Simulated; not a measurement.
## Cost against accuracy in the optics of SrPb2N2

How far do the settings move the optical read-outs of SrPb2N2?

Main program and level: unnamed code; DFT, PBE, plane-wave PAW, default files, scalar-relativistic, independent-particle optical response without local fields.

Most raw output is cut from this account.

### 1. Set-up

The cell holds 5 atoms: 2 Pb, 1 Sr and 2 N. Its edges and angles: a = 3.582 Å, b = 3.582 Å, c = 35.415 Å, α = 90.0°, β = 90.0°, γ = 120.0°. It derives from SrPb2N2. One layer cut from layered SrPb2N2. Vacuum lies along c. The height across the vacuum is the one that the program set for its solve, not the one typed.

### 2. Relaxation

Spectra hang on bond lengths, so the cell is first brought to its minimum.

This step: DFT, PBE, plane-wave PAW, default files, scalar-relativistic, relaxation.

input.yaml

```yaml
crystal:
  lattice:
    - [3.58242795, 0.0, 0.0]
    - [-1.79121398, 3.10247361, 0.0]
    - [0.0, 0.0, 21.80736046]
  atoms:
    - { symbol: Pb, position: [0.0, 0.0, 0.36684862] }
    - { symbol: Pb, position: [0.33333333, 0.66666667, 0.63315138] }
    - { symbol: Sr, position: [0.66666667, 0.33333333, 0.5] }
    - { symbol: "N", position: [0.0, 0.0, 0.5749532] }
    - { symbol: "N", position: [0.33333333, 0.66666667, 0.4250468] }
  periodic: [true, true, false]
kpoints:
  mp_grid: { grid: [9, 9, 1] }
scf:
  occupations: { method: fermi_dirac, width: 0.05 }
hamiltonian:
  xc: pbe
  pseudopotentials: { kind: paw }
output:
  forces: true
  stress: true
relax:
  f_tol: 0.02
  max_steps: 50
  cell: {}
```

Command:

```sh
$ dft run input.yaml --threads 4 --pin off --max-ram 8192MiB --backend cpu --events-out ev --progress --plain --runs-dir out
```

Run time: 17 s. Hardware: 4 threads of Arm Neoverse V2, shared host; peak memory 0.76 GiB.

With the open boundary the program solves in a cell lengthened to 35.4 Å along the normal; volumes below are of that cell.

The steps of the relaxation:

```
step  energy less that of the first step (eV)  largest force component (eV/Å)  volume (Å³)
   1                                   0.0000                          0.2241       393.61
   2                                   0.0182                          0.4582       395.96
   3                                  -0.0067                          0.0123       397.59
  4*                                  -0.0079                          0.0122       397.59
   5                                  -0.0079                          0.0049       397.89
  6*                                  -0.0080                          0.0048       397.89
```

Relaxation steps marked * repeat the geometry before them on a plane-wave basis chosen anew for their cell, so energy and pressure can jump there. Relaxation step 2 was tried and not accepted.

The run keeps the 12 symmetry operations that it works with, so distortions that break them were not tested.

| cell as run | before | after | change |
| --- | --- | --- | --- |
| a (Å) | 3.582 | 3.602 | +0.5 % |
| b (Å) | 3.582 | 3.602 | +0.5 % |

The atoms that moved most (Å, along periodic axes as changes of fractional coordinates times the final cell, across vacuum about the mean position):

```csv
atom,dx,dy,dz,length
Pb2,0.000,0.000,0.011,0.011
Pb1,0.000,0.000,-0.011,0.011
N4,0.000,0.000,-0.007,0.007
N5,0.000,0.000,0.007,0.007
```

Final coordinates:

```xyz
5
Lattice="3.6018 0.0000 0.0000 -1.8009 3.1193 0.0000 0.0000 0.0000 35.4147" Properties=species:S:1:pos:R:3
Pb    0.0000    0.0000    7.9888
Pb    0.0000    2.0795   13.8186
Sr    1.8009    1.0398   10.9037
N     0.0000    0.0000   12.5312
N     0.0000    2.0795    9.2761
```

The relaxation ends with a largest force component of 0.0048 eV/Å.

### 3. Spectrum

With the density converged, the vertical transitions are summed over the zone.

This step: DFT, PBE, plane-wave PAW, default files, scalar-relativistic, independent-particle optical response without local fields.

input.yaml

```yaml
crystal:
  lattice:
    - [3.6018423509, 2.9e-09, 0.0]
    - [-1.800921178, 3.1192869749, 0.0]
    - [0.0, 0.0, 20.83]
  atoms:
    - { symbol: Pb, position: [0.0, 0.0, 0.3600634226] }
    - { symbol: Pb, position: [0.3333333333, 0.6666666667, 0.6399365774] }
    - { symbol: Sr, position: [0.6666666667, 0.3333333333, 0.5] }
    - { symbol: "N", position: [0.0, 0.0, 0.5781350055] }
    - { symbol: "N", position: [0.3333333333, 0.6666666667, 0.4218649945] }
kpoints:
  mp_grid: { grid: [9, 9, 1] }
scf:
  occupations: { method: fixed }
hamiltonian:
  xc: pbe
  pseudopotentials: { kind: paw }
output:
  optics:
    e_range: [0, 15]
    de: 0.05
    sigma: 0.15
    nscf_kmesh: { grid: [12, 12, 1] }
    bands: { spectra_wanted_up_to: 15 }
```

Run time: 32 s. Hardware: 4 threads; peak memory 1.1 GiB.

Read-outs, printed or worked out from the files:

* static polarisability along x: 7.373 Å
* onset (0.5 % absorbance, or the direct gap if higher): 1.618 eV
* strongest absorbance peak: 3.313 eV
* peak absorbance: 25.68 %
* least direct gap on the mesh: 1.371 eV
* bands summed: 85
* spectra valid up to: 21.31 eV
* program's estimate of the k-sum error in Im epsilon: 0.12 %
* electrons in the f-sum: 32.51

The absorbance of the free sheet, E ∥ x or y has structure finer than the step of the table below, so its rows give means over 0.5 eV, whole bins alone (the curve runs from 0 to 15 eV). Peaks (eV: height): 3.30: 25.7, 4.60: 23.1, 6.35: 19.0, 9.50: 11.2.

The absorbance of the free sheet, E ∥ x or y by photon energy; means over each step:

```csv
photon energy (eV),"absorbance of the free sheet, E ∥ x or y (%)"
1.0,0
1.5,0.337
2.0,3.16
2.5,7.64
3.0,18.1
3.5,23.2
4.0,19.3
4.5,21.9
5.0,17.4
5.5,14.4
6.0,15.3
6.5,16.8
7.0,11.2
7.5,8.03
8.0,6.63
8.5,5.59
9.0,7.50
9.5,10.7
10.0,6.29
10.5,5.77
11.0,6.64
11.5,5.59
12.0,5.35
12.5,4.92
13.0,6.24
13.5,5.26
14.0,4.41
14.5,4.08
```

### 4. Uniaxial strain, x +2.0 %

Deforming the cell changes overlaps and with them gaps and oscillator strengths.

input.yaml: that of step 3 with these lines changed.

```diff
@@ -2,4 +2,4 @@
   lattice:
-    - [3.6018423509, 2.9e-09, 0.0]
-    - [-1.800921178, 3.1192869749, 0.0]
+    - [3.673879198, 2.9e-09, 0.0]
+    - [-1.8369396015, 3.1192869749, 0.0]
     - [0.0, 0.0, 20.83]
```

Run time: 69 s. Hardware: 4 threads; peak memory 1.6 GiB; 4.5 min of CPU time.

Read-outs, printed or worked out from the files:

```
static polarisability along x                         : 7.469 Å
onset (0.5 % absorbance, or the direct gap if higher) : 1.561 eV
strongest absorbance peak                             : 3.262 eV
peak absorbance                                       : 25.91 %
least direct gap on the mesh                          : 1.251 eV
bands summed                                          : 86
spectra valid up to                                   : 21.04 eV
program's estimate of the k-sum error in Im epsilon   : 0.11 %
electrons in the f-sum                                : 32.56
```

The atoms keep their fractional positions in the strained cell; they aren't relaxed.

The static polarisability goes from 7.37 to 7.47 Å, the least direct gap goes from 1.37 to 1.25 eV, the onset goes from 1.62 to 1.56 eV and the strongest peak goes from 3.31 to 3.26 eV, at 2.2 times the base run's time.

### 5. Biaxial strain, x +2.0 %, y +2.0 %

input.yaml: that of step 4 with these lines changed.

```diff
@@ -2,4 +2,4 @@
   lattice:
-    - [3.673879198, 2.9e-09, 0.0]
-    - [-1.8369396015, 3.1192869749, 0.0]
+    - [3.673879198, 3.0e-09, 0.0]
+    - [-1.8369396015, 3.1816727144, 0.0]
     - [0.0, 0.0, 20.83]
@@ -12,3 +12,3 @@
 kpoints:
-  mp_grid: { grid: [9, 9, 1] }
+  mp_grid: { grid: [8, 8, 1] }
 scf:
```

The job ended after 35 s (4 threads; peak memory 1.2 GiB).

Read-outs, printed or worked out from the files:

| Item | Value |
| --- | --- |
| static polarisability along x | 7.555 Å |
| onset (0.5 % absorbance, or the direct gap if higher) | 1.463 eV |
| strongest absorbance peak | 3.192 eV |
| peak absorbance | 25.21 % |
| least direct gap on the mesh | 1.144 eV |
| bands summed | 87 |
| spectra valid up to | 20.83 eV |

The atoms keep their fractional positions in the strained cell; they aren't relaxed.

The absorbance of the free sheet has structure finer than the step of the table below, so its rows give means over 0.5 eV, whole bins alone (the curve runs from 0 to 15 eV). Peaks (eV: height): base run 3.30: 25.7, 4.60: 23.1, 6.35: 19.0, 9.50: 11.2; biaxial strain, x +2.0 %, y +2.0 % 3.20: 25.2, 4.05: 21.6, 6.15: 19.6, 9.40: 11.0.

The runs together. Table of absorbance of the free sheet by photon energy; means over each step:

```
photon energy (eV)  base run (%)  biaxial strain, x +2.0 %, y +2.0 % (%)
               1.0             0                                  6.8e-4
               1.5         0.337                                    1.13
               2.0          3.16                                    3.69
               2.5          7.64                                    8.72
               3.0          18.1                                    20.1
               3.5          23.2                                    20.5
               4.0          19.3                                    20.4
               4.5          21.9                                    20.3
               5.0          17.4                                    16.3
               5.5          14.4                                    14.3
               6.0          15.3                                    17.8
               6.5          16.8                                    12.3
               7.0          11.2                                    9.66
               7.5          8.03                                    6.38
               8.0          6.63                                    5.62
               8.5          5.59                                    4.33
               9.0          7.50                                    8.50
               9.5          10.7                                    10.2
              10.0          6.29                                    5.20
              10.5          5.77                                    6.69
              11.0          6.64                                    6.04
              11.5          5.59                                    5.62
              12.0          5.35                                    5.01
              12.5          4.92                                    6.11
              13.0          6.24                                    6.14
              13.5          5.26                                    4.28
              14.0          4.41                                    4.19
              14.5          4.08                                    3.84
```

The static polarisability goes from 7.37 to 7.56 Å, the least direct gap goes from 1.37 to 1.14 eV, the onset goes from 1.62 to 1.46 eV and the strongest peak goes from 3.31 to 3.19 eV, at about the same cost.

### 6. The ladder

Times are for 4 threads of Arm Neoverse V2, shared host. The runs compared:

```csv
no.,run,least direct gap on the mesh (eV),"onset (0.5 % absorbance, or the direct gap if higher) (eV)",static polarisability along x (Å),strongest absorbance peak (eV),time,memory (GiB)
1,spectrum,1.371,1.618,7.373,3.313,32 s,1.1
2,"uniaxial strain, x +2.0 %",1.251,1.561,7.469,3.262,69 s,1.6
3,"biaxial strain, x +2.0 %, y +2.0 %",1.144,1.463,7.555,3.192,35 s,1.2
```

### 7. What came out

```
static polarisability along x                         : 7.37 Å
onset (0.5 % absorbance, or the direct gap if higher) : 1.62 eV
strongest absorbance peak                             : 3.31 eV
peak absorbance                                       : 25.7 %
```

In words: The static polarisability moves most in “biaxial strain, x +2.0 %, y +2.0 %” (+2 %) and “uniaxial strain, x +2.0 %” (+1 %). In the base run the highest peak of the absorbance is 25.7 % of normally incident light, at 3.31 eV (E ∥ x, up to 15 eV). Across the runs of step 6 the least direct gap on the mesh runs from 1.14 eV (biaxial strain, x +2.0 %, y +2.0 %) to 1.37 eV (spectrum), while the wall time spans a factor of 2.2. Excitons and phonon-assisted transitions are missing, and so are local fields; PBE gaps are as a rule too small, which pulls the onset down and the polarisability up, while the missing spin-orbit coupling works the other way with such heavy atoms. In the base run ε includes the program's bounded estimate of what the bands above those summed add. Spin-orbit coupling is left out although heavy atoms are present. In the base run the cell is 20.8 Å high, and the in-plane polarisability is (ε − 1) times that height over 4π; a run in another cell uses its own height.

[Logs are printed without paths, hosts, clocks, repeated set-up lines and the standing remarks that a program may print on its own settings, such as how far it seeks lower states.]

[Hosts, paths, dates, database ids (printed as entryN), source tags and the programs' standing remarks are cut or masked in the printed files.]
